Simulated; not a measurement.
# CdS (Hawleyite, F-43m): phonons and vibrational spectra, part 2 of 3

Wanted: phonon frequencies of CdS (Hawleyite, F-43m) and what follows from them.

DFT LDA, scalar-relativistic, plane waves, PAW; PAW set soft_1.

So far. Step 3 (Relaxing to small forces for the phonons, k-mesh 8×8×8): The forces vanish by symmetry and the pressure is 0.002 GPa, within the tolerances set. The cell now holds 23.85 Å³/atom. The relaxed cell has a = 5.757 Å (conventional setting).

## (5) Tight relaxation, k-mesh 12×12×12

The k mesh is raised to 12×12×12 since a zone-centre run on the first mesh warned that it was too coarse for the force constants, and the cell is relaxed again on it.

input.yaml reads:

```yaml
crystal:
  lattice:
    - [0.0, 2.8784341488, 2.8784341488]
    - [2.8784341488, 0.0, 2.8784341488]
    - [2.8784341488, 2.8784341488, 0.0]
  atoms:
    - { symbol: Cd, position: [0.0, 0.0, 0.0] }
    - { symbol: S, position: [0.25, 0.25, 0.25] }
kpoints:
  mp_grid: { grid: [12, 12, 12] }
hamiltonian:
  xc: lda
  pseudopotentials: { kind: paw, paw: { folder: soft_1 }, xc_functional: pbe }
scf:
  occupations: { method: fixed }
output:
  forces: true
  stress: true
  eigenvalues: true
relax:
  adjacent_minimum: "off"
  f_tol: 0.001
  max_steps: 60
  cell: { stress_tol: 0.01 }
```

Launch:

```bash
dft run input.yaml --threads 4 --pin off --max-ram 10240MiB --backend cpu --events-out ev --progress --plain --runs-dir out
```

Numbers of over 12 decimals in the logs are rounded to 6 here.

Log:

```text
[...]
Crystal: 2 atoms, lattice volume = 47.698 Å³
Basis set: ecut = 420 eV, 941 PW (Γ)
Bands: 17, of which v1, the nominal top of the filled ones, is band 13 counted from 1 (12 counted from 0)
Symmetry: 24 space group operations
[...]
k-points: 72 of 1728 (time reversal used)
[...]
k-point 71: bands = [... 9 lower, 0.5326, 2.9966, 4.6839, 4.8153, 12.4258, 12.6229, 14.2653, 14.9821]
--- Relaxed structure (1 steps of the walk, 1 accepted, 1 SCFs on fresh bases) ---
[...]
cell:  # Å, volume = 47.6979 Å³
    - [0.0, 2.8784341488, 2.8784341488]
    - [2.8784341488, 0.0, 2.8784341488]
    - [2.8784341488, 2.8784341488, 0.0]
  atoms:
    - { symbol: Cd, position: [0.0, 0.0, 0.0] }
    - { symbol: S, position: [0.25, 0.25, 0.25] }
[key lines of the parts left out:]
SCF converged after 7 iterations
Free energy (F): -8988.702258 eV
Fermi energy:    7.199447 eV
P = ⅓ Tr σ = 0.0022 GPa (0.022 kbar)
```

The job ended after 3.5 s (4 threads of Arm Neoverse V1, shared host; peak memory 0.37 GiB).

Little changed from the start: no atom moved by 0.005 Å and no cell edge by 0.1 %.

This step gave:

```
pressure           : 0.002162 GPa
gap on the k-mesh  : 0.9471 eV
direct gap on mesh : 0.9471 eV
```

The forces vanish by symmetry and the pressure is 0.002 GPa, within the tolerances set. The cell now holds 23.85 Å³/atom.

## (6) Modes at Γ

The zone centre comes first: it holds the modes that light can see, as far as symmetry allows. The response to a homogeneous field gives the Born charges and the dielectric tensor.

Edit input.yaml of step 5 so:

```diff
@@ -16,9 +16,6 @@
 output:
-  forces: true
-  stress: true
   eigenvalues: true
-relax:
-  adjacent_minimum: "off"
-  f_tol: 0.001
-  max_steps: 60
-  cell: { stress_tol: 0.01 }
+phonons:
+  method: dfpt
+  dielectric: true
+  rigid_motions: translations
```

Log:

```text
[...]
Crystal: 2 atoms, lattice volume = 47.698 Å³
Basis set: ecut = 420 eV, 941 PW (Γ), exchange–correlation on 60×60×60 points (8 copies of the dense FFT grid, shifted against one another)
Bands: 17, of which v1, the nominal top of the filled ones, is band 13 counted from 1 (12 counted from 0)
Symmetry: 24 space group operations
k-points: 280 of 1728 (irreducible under 4 space group operations, time reversal used)
[...]
SCF iter   1: F=—  HF=-8988.768449 eV  |F-HF|=—  |Δ(HF+E_count)|=         —  Δρ=2.34e-2  dr2=2.23e-1  ethr=3.10e-3  ⟨swp⟩=5.1  Hψ=21390  notcnv=0  defer=525
[...]
SCF iter   8: F=-8988.702259 eV  HF=-8988.702259 eV  |F-HF|=1.64e-11  |Δ(HF+E_count)|=  4.24e-10  Δρ=2.88e-7  dr2=2.46e-11  ethr=1.00e-12  ⟨swp⟩=8.4  Hψ=29979  notcnv=0
SCF 1 converged in 8 iterations: F = -8988.702259 eV  dr2 = 2.46e-11
[...]
NSCF: frozen V_eff on 1 k-points
[...]
Bands: 14, of which v1, the nominal top of the filled ones, is band 13 counted from 1 (12 counted from 0)
k-points: 280
[...]
Eigensolver: Dense (280 Hₖ)
SCF iter   1: F=—  HF=-8988.699696 eV  |F-HF|=—  |Δ(HF+E_count)|=         —  Δρ=1.52e-4  dr2=1.65e-6  ethr=1.00e-1
[...]
SCF iter   4: F=-8988.699696 eV  HF=-8988.699696 eV  |F-HF|=2.04e-9  |Δ(HF+E_count)|=   4.85e-8  Δρ=3.65e-6  dr2=4.01e-9  ethr=6.02e-10
SCF 1 converged in 4 iterations: F = -8988.699696 eV  dr2 = 4.01e-9
[...]
SCF converged after 8 iterations
Free energy (F): -8988.702259 eV
[...]
Internal energy: -8988.702259 eV  (E = F + TS)
E sigma→0 (E₀):  -8988.702259 eV
Fermi energy:    7.199449 eV
[...]
--- Band table (eV; the first three rows and the last of 280) ---
  k-point 0: bands = [... 9 lower, -0.1744, 7.1994, 7.1994, 7.1994, 8.1466, 13.5224, 13.5224, 13.5224]
  k-point 1: bands = [... 9 lower, -0.1753, 6.5698, 7.1368, 7.1368, 8.6806, 13.3761, 13.6232, 13.6232]
  k-point 2: bands = [... 9 lower, -0.1757, 5.5713, 6.9726, 6.9726, 9.3663, 13.1825, 13.8582, 13.8582]
  k-point 279: bands = [... 9 lower, 0.5326, 2.9966, 4.6839, 4.8153, 12.4258, 12.6229, 14.2653, 14.9821]
[...]
ASR residual: 8.038e-5 → 0.000e0 eV/Å²; symmetrization residual: 3.018e-6 eV/Å²
  ASR residual per site (eV/Å²): 5.71e-5 8.04e-5
  Γ frequencies (cm⁻¹): 0.00 0.00 0.00 243.95 243.95 243.95
  ε∞ (high-frequency dielectric tensor):
        6.628834    -0.000000    -0.000000
       -0.000000     6.628834     0.000000
       -0.000000     0.000000     6.628834
  ε⁰ (static dielectric tensor: ions relaxed, cell fixed):
        9.792721     0.000000     0.000000
        0.000000     9.792721    -0.000000
        0.000000    -0.000000     9.792721
  ε⁰ − ε∞ (ionic part):
        3.163887     0.000000     0.000000
        0.000000     3.163887    -0.000000
        0.000000    -0.000000     3.163887
[...]
Born effective charges Z* (e; rows j = field, columns β = displacement):
    site 0:
         2.13380    0.00000    0.00000
         0.00000    2.13380    0.00000
        -0.00000    0.00000    2.13380
    site 1:
        -2.13380   -0.00000   -0.00000
        -0.00000   -2.13380   -0.00000
         0.00000   -0.00000   -2.13380
  Z* charge neutrality: 1.722e-4 e pre-enforcement
[...]
optical modes at Γ without the LO–TO term, one row a degenerate level:
      ω (cm⁻¹)  modes    IR ((D/Å)²/amu)
        243.95      3            12.6327
  optical modes at Γ + LO–TO along q̂ = [1.0000, 0.0000, 0.0000]:
      ω (cm⁻¹)  modes    IR ((D/Å)²/amu)
        243.95      2             8.4218
        296.51      1             4.2109
  optical modes at Γ + LO–TO along q̂ = [0.0000, 1.0000, 0.0000]:
      ω (cm⁻¹)  modes    IR ((D/Å)²/amu)
        243.95      2             8.4218
        296.51      1             4.2109
  optical modes at Γ + LO–TO along q̂ = [0.0000, 0.0000, 1.0000]:
      ω (cm⁻¹)  modes    IR ((D/Å)²/amu)
        243.95      2             8.4218
        296.51      1             4.2109
```

It took 47 s on 4 threads; peak memory 1.1 GiB.

This step gave:

* sum-rule residual before enforcement: 8.04e-5 eV/Å²
* miss of the charge sum rule: 1.72e-4 e
* estimated error of the dielectric tensor: 0.01695
* estimated error of the Born charges: 0.02075 e
* mean static dielectric constant: 9.793

Without the LO-TO term. Patterns of degenerate modes are one choice out of their space. The modes at Γ (shares of kinetic energy by element, %):

| mode | frequency (cm⁻¹) | symmetry | Cd % | S % |
| --- | --- | --- | --- | --- |
| 1 | 0.0 | acoustic | 78 | 22 |
| 2 | 0.0 | acoustic | 78 | 22 |
| 3 | 0.0 | acoustic | 78 | 22 |
| 4 | 243.9 | T2 | 22 | 78 |
| 5 | 243.9 | T2 | 22 | 78 |
| 6 | 243.9 | T2 | 22 | 78 |

Displacements in mode 4 (243.9 cm⁻¹), the largest set to 1:
```
Cd1  0.00 -0.29  0.00
S2   0.00  1.00  0.00
```

Optical modes at the zone centre, without and with the macroscopic field of the longitudinal modes; each column is sorted by frequency, so a row need not hold one and the same mode. Modes with and without the field, by row:

| rank among optical modes | no field (cm⁻¹) | q along (1, 0, 0) (cm⁻¹) |
| --- | --- | --- |
| 1 | 243.9 | 243.9 |
| 2 | 243.9 | 243.9 |
| 3 | 243.9 | 296.5 |

Born charge (rows field, columns displacement) (e), principal values of the symmetric part by kind of site:

| atom | atoms with these values | low | middle | high | mean |
| --- | --- | --- | --- | --- | --- |
| Cd1 | 1 | 2.13 | 2.13 | 2.13 | 2.13 |
| S2 | 1 | -2.13 | -2.13 | -2.13 | -2.13 |

In full for S2:

```
-2.13  0.00  0.00
 0.00 -2.13  0.00
 0.00  0.00 -2.13
```

High-frequency dielectric tensor:

```
6.63 0.00 0.00
0.00 6.63 0.00
0.00 0.00 6.63
```

Static dielectric tensor (ions relaxed, fixed cell):

```
9.79 0.00 0.00
0.00 9.79 0.00
0.00 0.00 9.79
```

Transverse modes. Lines of the infrared spectrum (strongest = 100):

| position (cm⁻¹) | label | relative intensity |
| --- | --- | --- |
| 244 | T2 | 100 |

Before it was imposed, the acoustic sum rule was missed by 8.0e-5 eV/Å² and the charge sum rule by 1.7e-4 e. Small misses are needed for a sound result but don't prove that mesh and cutoff are converged. Against the first mesh the highest mode moved by +0.0 cm⁻¹. The lowest optical mode is real, 244 cm⁻¹.

The log warns of the k mesh: “the force constants stand on the 12×12×12 k-mesh, whose period is 12.31 times the interband length at k = (0.0000, 0.0000, 0.0000), direct gap 0.947 eV, under 14: take them and everything formed from them as unconverged”.

## (7) Response at finite wavevector

Stability and thermal properties need the whole zone. Linear response on a 4×4×4 q mesh gives force constants as far as a supercell of that size would, and the tensors from the zone-centre run are typed in so that the long-range dipole term is interpolated apart.

input.yaml, the sections that differ from step 6:

```yaml
phonons:
  method: dfpt
  qmesh: [4, 4, 4]
  temperatures: { t_max: 1000, t_step: 50 }
  qpath:
    path:
      - [[0.0, 0.0, 0.0], [-0.5, -0.5, 0.0], [-0.375, -0.375, 0.25]]
      - [[-0.375, 0.0, 0.375], [0.0, 0.0, 0.0], [0.0, 0.0, 0.5], [-0.5, -0.25, 0.25], [-0.5, -0.5, 0.0]]
    npoints: 10
  non_analytic_term:
    high_frequency_dielectric_tensor: [[6.6288, 0.0, 0.0], [0.0, 6.6288, 0.0], [0.0, 0.0, 6.6288]]
    born_effective_charges:
      - { species: Cd, tensor: [[2.1338, 0.0, 0.0], [0.0, 2.1338, 0.0], [0.0, 0.0, 2.1338]] }
      - { species: S, tensor: [[-2.1338, 0.0, 0.0], [0.0, -2.1338, 0.0], [0.0, 0.0, -2.1338]] }
    source: "zone-centre run at this cell"
# crystal, kpoints, hamiltonian, scf, output: as in step 6
```

Log:

```text
Warning: phonons: the dynamical matrix that this run interpolates holds no multipole term above the dipole-dipole one, and a site of this crystal is no centre of inversion, so its interpolated transverse optical and acoustic branches and sound speeds can stay off near Gamma, and the density of states and the thermodynamics with them. What a run solves at a wave vector of phonons.qpoints, Gamma apart, where the deck admits one, is free of this, and under fd what a larger phonons.supercell samples
[...]
Crystal: 2 atoms, lattice volume = 47.698 Å³
Basis set: ecut = 420 eV, 941 PW (Γ), exchange–correlation on 60×60×60 points (8 copies of the dense FFT grid, shifted against one another)
Bands: 17, of which v1, the nominal top of the filled ones, is band 13 counted from 1 (12 counted from 0)
Symmetry: 24 space group operations
k-points: 72 of 1728 (time reversal used)
[...]
SCF iter   1: F=—  HF=-8988.768460 eV  |F-HF|=—  |Δ(HF+E_count)|=         —  Δρ=2.34e-2  dr2=2.23e-1  ethr=3.10e-3  ⟨swp⟩=5.2  Hψ=5507  notcnv=0  defer=131
[...]
SCF iter   9: F=-8988.702259 eV  HF=-8988.702259 eV  |F-HF|=1.82e-12  |Δ(HF+E_count)|=  1.27e-11  Δρ=8.56e-9  dr2=2.83e-14  ethr=1.00e-12  ⟨swp⟩=7.5  Hψ=6804  notcnv=0
SCF 1 converged in 9 iterations: F = -8988.702259 eV  dr2 = 2.83e-14
[...]
DFPT response loops at q = (0, 0, 0) (fractional): preconditioner auto → none (the input reference at scf.mixing.eps_inf says where Resta's filter doesn't serve); β = 0.50; Broyden in place of MSR1
[...]
SCF converged after 9 iterations
Free energy (F): -8988.702259 eV
[...]
Internal energy: -8988.702259 eV  (E = F + TS)
E sigma→0 (E₀):  -8988.702259 eV
Fermi energy:    7.199447 eV
[...]
--- Band table (eV; the first three rows and the last of 72) ---
  k-point 0: bands = [... 9 lower, -0.1744, 7.1994, 7.1994, 7.1994, 8.1466, 13.5224, 13.5224, 13.5224]
  k-point 1: bands = [... 9 lower, -0.1753, 6.5698, 7.1368, 7.1368, 8.6806, 13.3761, 13.6232, 13.6232]
  k-point 2: bands = [... 9 lower, -0.1757, 5.5713, 6.9726, 6.9726, 9.3663, 13.1825, 13.8582, 13.8582]
  k-point 71: bands = [... 9 lower, 0.5326, 2.9966, 4.6839, 4.8153, 12.4258, 12.6229, 14.2653, 14.9821]
--- Phonons (Γ-DFPT): 2 representative perturbations + reference (Σ response iterations 6) ---
  ASR residual: 4.788e-6 → 0.000e0 eV/Å²; symmetrization residual: 3.515e-6 eV/Å²
  ASR residual per site (eV/Å²): 1.83e-6 4.79e-6
  Γ frequencies (cm⁻¹): 0.00 0.00 0.00 243.95 243.95 243.95
--- Phonons (arbitrary-q DFPT): 8 irreducible q on the 4×4×4 mesh ---
  q = [0.0000, 0.0000, 0.0000] (star 1, of the zone-centre solve; hermiticity 1.29e-6, symmetrization 6.33e-12): 0.00 0.00 0.00 243.95 243.95 243.95
  q = [0.0000, 0.0000, 0.2500] (star 8, 2 solved perturbations on 936 of 1728 k-point pairs; hermiticity 8.52e-7, symmetrization 1.66e-12): 34.04 34.04 101.33 254.81 254.81 301.35
[...]
q = [0.0000, 0.2500, 0.2500] (star 6, 4 solved perturbations in 1608 linear systems a pass and spin channel, the states on 510 of 1728 k-point pairs; hermiticity 1.12e-6, symmetrization 3.61e-13): 47.63 47.63 105.59 267.31 267.31 297.63
[...]
sum rule: each row above includes the acoustic sum rule's correction from the zone centre's row sums; it moved no ω² by more than (0.20 cm⁻¹)²
  mesh force constants: q→R imaginary residual 1.95e-18; ASR residual 4.788e-6 → 0.000e0 eV/Å²; symmetrization residual 3.553e-15 eV/Å²
  interpolated dispersion: 63 rows × 6 modes
  density of states and harmonic sums: on the 20×20×20 q-mesh, interpolated from the force constants of a 4×4×4 supercell (with the dipole–dipole term of supplied tensors)
  largest difference from the sums on the solved wave vectors: F 1.11e-2 eV, S 1.51e-5 and C_V 4.00e-6 eV/K
  zero-point energy: 0.067099 eV/cell   skipped modes (ω ≤ 0): 3   left out of the sums: 6.25e-5 of the cell's modes: C_V's classical limit lies that fraction below 3 k_B per atom; for a crystal, a wire or a layer, F and S can be off by more, and a phonons.interpolated_qmesh denser along its periods is the remedy for the sampling
```

Elapsed: 4.9 min, on 4 threads; peak memory 2.9 GiB; 19 min of CPU time.

Numbers from this step:

| Property | Result |
| --- | --- |
| sum-rule residual before enforcement | 4.79e-6 eV/Å² |
| lowest frequency on the path | 0 cm⁻¹ |
| highest frequency on the path or at a solved wavevector | 306.7 cm⁻¹ |
| mean frequency | 180.4 cm⁻¹ |
| Debye temperature (second moment) | 389 K |
| logarithmic mean frequency | 140.7 cm⁻¹ |
| lowest mode on the q mesh (acoustic modes at Γ apart) | 34.04 cm⁻¹ |
| zero-point energy per atom | 33.55 meV |
| heat capacity at 300 K | 23.02 J/(mol atoms K) |
| vibrational entropy at 300 K | 35.75 J/(mol atoms K) |
| edges of the widest gap between branches, on path and mesh | 151, 244 cm⁻¹ |

Frequencies (cm⁻¹) solved at each irreducible wavevector; negative means imaginary. Frequencies by wavevector, by row:

| q in reciprocal lattice units | star | mode 1 | mode 2 | mode 3 | mode 4 | mode 5 | mode 6 |
| --- | --- | --- | --- | --- | --- | --- | --- |
| 0 0 0 | 1 | 0 | 0 | 0 | 243.9 | 243.9 | 243.9 |
| 0 0 0.25 | 8 | 34 | 34 | 101.3 | 254.8 | 254.8 | 301.4 |
| 0 0 -0.5 | 4 | 41.5 | 41.5 | 138.2 | 263.5 | 263.5 | 306.7 |
| 0 0.25 0.25 | 6 | 47.6 | 47.6 | 105.6 | 267.3 | 267.3 | 297.6 |
| 0 0.25 -0.5 | 24 | 51.3 | 68.4 | 135.3 | 275.5 | 281.6 | 302.6 |
| 0 0.25 -0.25 | 12 | 46.2 | 69.8 | 124.9 | 264.9 | 281.3 | 302.9 |
| 0 -0.5 -0.5 | 3 | 53.6 | 53.6 | 151 | 285.6 | 285.6 | 295.6 |
| 0.25 -0.5 -0.25 | 6 | 63.2 | 74.3 | 139.5 | 282.8 | 288.9 | 302 |

Interpolated from a 4×4×4 q mesh, with the LO-TO term (at Γ the limit along the path; where Γ stands inside the path, tables give the limit on arrival). The phonon branches at the labelled points (cm⁻¹):

| point | branch 1 | branch 2 | branch 3 | branch 4 | branch 5 | branch 6 |
| --- | --- | --- | --- | --- | --- | --- |
| Γ | 0 | 0 | 0 | 244 | 244 | 296 |
| halfway | 48 | 48 | 106 | 267 | 267 | 298 |
| X | 54 | 54 | 151 | 286 | 286 | 296 |
| halfway | 53 | 61 | 148 | 284 | 286 | 298 |
| U | 52 | 71 | 142 | 279 | 287 | 303 |
| jump to K | 52 | 71 | 142 | 279 | 287 | 303 |
| halfway | 38 | 62 | 107 | 258 | 271 | 299 |
| Γ | 0 | 0 | 0 | 244 | 244 | 296 |
| halfway | 34 | 34 | 101 | 255 | 255 | 301 |
| L | 42 | 42 | 138 | 264 | 264 | 307 |
| halfway | 53 | 67 | 136 | 272 | 280 | 305 |
| W | 63 | 74 | 140 | 283 | 289 | 302 |
| halfway | 58 | 64 | 146 | 284 | 287 | 299 |
| X | 54 | 54 | 151 | 286 | 286 | 296 |

The phonon branches as a text plot (rows in cm⁻¹):

```
    300 |********************************************************
    288 |         *************                        **********
    275 |       **       ****  **                   *****
    262 |    ***             *****           ********
    249 |****                    ************
    236 |
    224 |
    211 |
    198 |
    185 |
    173 |
    160 |
    147 |         *********                                 *****
    134 |        *         **                  *************
    121 |       *            ***              *
    109 |      *                *            *
     96 |                        *          *
     83 |    **                            *
     70 |   *           ********  **      *           ********
     58 |       ************    **  *               *************
     45 |  * ***            ****  **     *    ********
     32 |   *                   **  **     ***
     19 | **                      ****  ***
      6 |**                          ****
         Γ           X  U|K            Γ         L        W     X
```

Tetrahedra on a 20×20×20 mesh, mean over bins of 5 cm-1. Interpolated from a 4×4×4 q mesh. Table of phonon density of states by wavenumber; read off at these points:

| wavenumber (cm⁻¹) | phonon density of states (1/cm⁻¹/cell) |
| --- | --- |
| 2 | 4.0e-5 |
| 12 | 0.00101 |
| 22 | 0.00377 |
| 32 | 0.00935 |
| 42 | 0.0375 |
| 52 | 0.0829 |
| 58 | 0.0648 |
| 68 | 0.0472 |
| 78 | 0.00177 |
| 88 | 0.00267 |
| 98 | 0.00403 |
| 108 | 0.00623 |
| 118 | 0.0102 |
| 128 | 0.0201 |
| 138 | 0.0524 |
| 148 | 0.00715 |
| 162 | 0 |
| 172 | 0 |
| 182 | 0 |
| 192 | 0 |
| 202 | 0 |
| 212 | 0 |
| 222 | 0 |
| 232 | 0 |
| 242 | 3.5e-4 |
| 252 | 0.0144 |
| 268 | 0.0575 |
| 278 | 0.0682 |
| 282 | 0.0779 |
| 288 | 0.0458 |
| 298 | 0.0585 |
| 302 | 0.115 |
| 308 | 0.0265 |

The partial phonon density of states has structure finer than the step of the table below, so its rows give means over 10 cm⁻¹, whole bins alone (the curve runs from -10 to 326 cm⁻¹). Peaks (cm⁻¹: height): Cd 53.4: 0.0684, 135.7: 0.0498, 268.8: 0.00867; S 281.5: 0.0693, 302.6: 0.0934.

Phonopy on the run's constants, 17x17x17 mesh, Gaussian sigma 2.4 cm-1. Interpolated from a 4×4×4 q mesh. Partial phonon density of states against wavenumber; means over each step; values in 1/cm⁻¹/cell:

| wavenumber (cm⁻¹) | Cd | S |
| --- | --- | --- |
| 0 | 6.6e-5 | 2.0e-5 |
| 10 | 6.6e-4 | 1.8e-4 |
| 20 | 0.00248 | 6.5e-4 |
| 30 | 0.00661 | 0.00158 |
| 40 | 0.0223 | 0.00463 |
| 50 | 0.0546 | 0.00949 |
| 60 | 0.0497 | 0.00736 |
| 70 | 0.0358 | 0.00463 |
| 80 | 0.00413 | 6.4e-4 |
| 90 | 0.00245 | 4.4e-4 |
| 100 | 0.00388 | 6.0e-4 |
| 110 | 0.00632 | 7.8e-4 |
| 120 | 0.0112 | 9.9e-4 |
| 130 | 0.0289 | 0.00132 |
| 140 | 0.0324 | 6.7e-4 |
| 150 | 0.00472 | 3.1e-5 |
| 160 | 2.2e-5 | 0 |
| 170 | 0 | 0 |
| 180 | 0 | 0 |
| 190 | 0 | 0 |
| 200 | 0 | 0 |
| 210 | 0 | 0 |
| 220 | 0 | 0 |
| 230 | 0 | 0 |
| 240 | 1.8e-4 | 6.5e-4 |
| 250 | 0.00222 | 0.00901 |
| 260 | 0.00585 | 0.0283 |
| 270 | 0.00846 | 0.0497 |
| 280 | 0.00706 | 0.0639 |
| 290 | 0.00221 | 0.0264 |
| 300 | 0.00652 | 0.0676 |
| 310 | 0.00147 | 0.0199 |
| 320 | 1.5e-7 | 4.8e-6 |

Second derivatives of the energy by pair, one row for each kind of neighbour of each atom listed. Each entry sums the pair over the periodic images of the supercell that the q mesh stands for, and in a polar crystal it holds the long-range dipole part too. Force constants by pair, by row:

| atom | neighbour | distance (Å) | third of the trace (eV/Å²) | along the pair's line (eV/Å²) |
| --- | --- | --- | --- | --- |
| Cd1 | itself | 0 | 6.479 | – |
| Cd1 | S | 2.493 | -1.533 | -4.339 |
| Cd1 | Cd | 4.071 | -0.0193 | -0.4838 |
| Cd1 | S | 4.773 | -0.0137 | 0.1198 |
| Cd1 | Cd | 5.757 | -0.0123 | -0.0756 |
| Cd1 | S | 6.273 | 0.043 | 0.1661 |
| Cd1 | Cd | 7.051 | -0.0207 | -0.08 |
| Cd1 | S | 7.478 | -7.00e-4 | 0.0268 |
| Cd1 | S | 7.478 | 0.0084 | 0.0348 |
| S2 | itself | 0 | 8.462 | – |
| S2 | Cd | 2.493 | -1.533 | -4.339 |
| S2 | S | 4.071 | -0.1972 | -0.6552 |
| S2 | Cd | 4.773 | -0.0137 | 0.1198 |
| S2 | S | 5.757 | 0.004 | -0.0415 |
| S2 | Cd | 6.273 | 0.043 | 0.1661 |
| S2 | S | 7.051 | -0.0111 | -0.052 |
| S2 | Cd | 7.478 | -7.00e-4 | 0.0268 |
| S2 | Cd | 7.478 | 0.0084 | 0.0348 |

Harmonic thermodynamic functions per atom, from the density of states. Interpolated from a 4×4×4 q mesh. Thermodynamic functions, by row:

| T (K) | F_vib (meV/atom) | S (J/mol-atom/K) | C_V (J/mol-atom/K) |
| --- | --- | --- | --- |
| 0 | 33.55 | 0 | 0 |
| 50 | 32.36 | 6.292 | 8.598 |
| 100 | 26.99 | 14.22 | 14.74 |
| 200 | 5.37 | 26.78 | 21.02 |
| 300 | -27.28 | 35.75 | 23.02 |
| 400 | -67.97 | 42.5 | 23.82 |
| 500 | -114.9 | 47.86 | 24.21 |
| 600 | -166.9 | 52.29 | 24.43 |
| 700 | -223.1 | 56.07 | 24.56 |
| 800 | -282.9 | 59.36 | 24.65 |
| 900 | -346 | 62.26 | 24.71 |
| 1000 | -411.9 | 64.87 | 24.75 |

Harmonic mean-square displacement, third of the trace. Interpolated from a 4×4×4 q mesh. Mean square displacements, by row:

| T (K) | Cd1 U_eq (Å²) | S2 U_eq (Å²) |
| --- | --- | --- |
| 0 | 0.00212 | 0.00278 |
| 100 | 0.00602 | 0.00549 |
| 300 | 0.01715 | 0.01379 |
| 600 | 0.03412 | 0.02696 |

Symmetry leaves 8 wavevectors to solve. The lowest mode among them, the acoustic zeros apart, lies at q = (0, 0, 0.25) and is real, 34.0 cm⁻¹.

[end of part 2 of 3]

[Logs are printed without paths, hosts, clocks, repeated set-up lines and the standing remarks that a program may print on its own settings, such as how far it seeks lower states.]

[Hosts, paths, dates, database ids (printed as entryN), source tags and the programs' standing remarks are cut or masked in the printed files.]
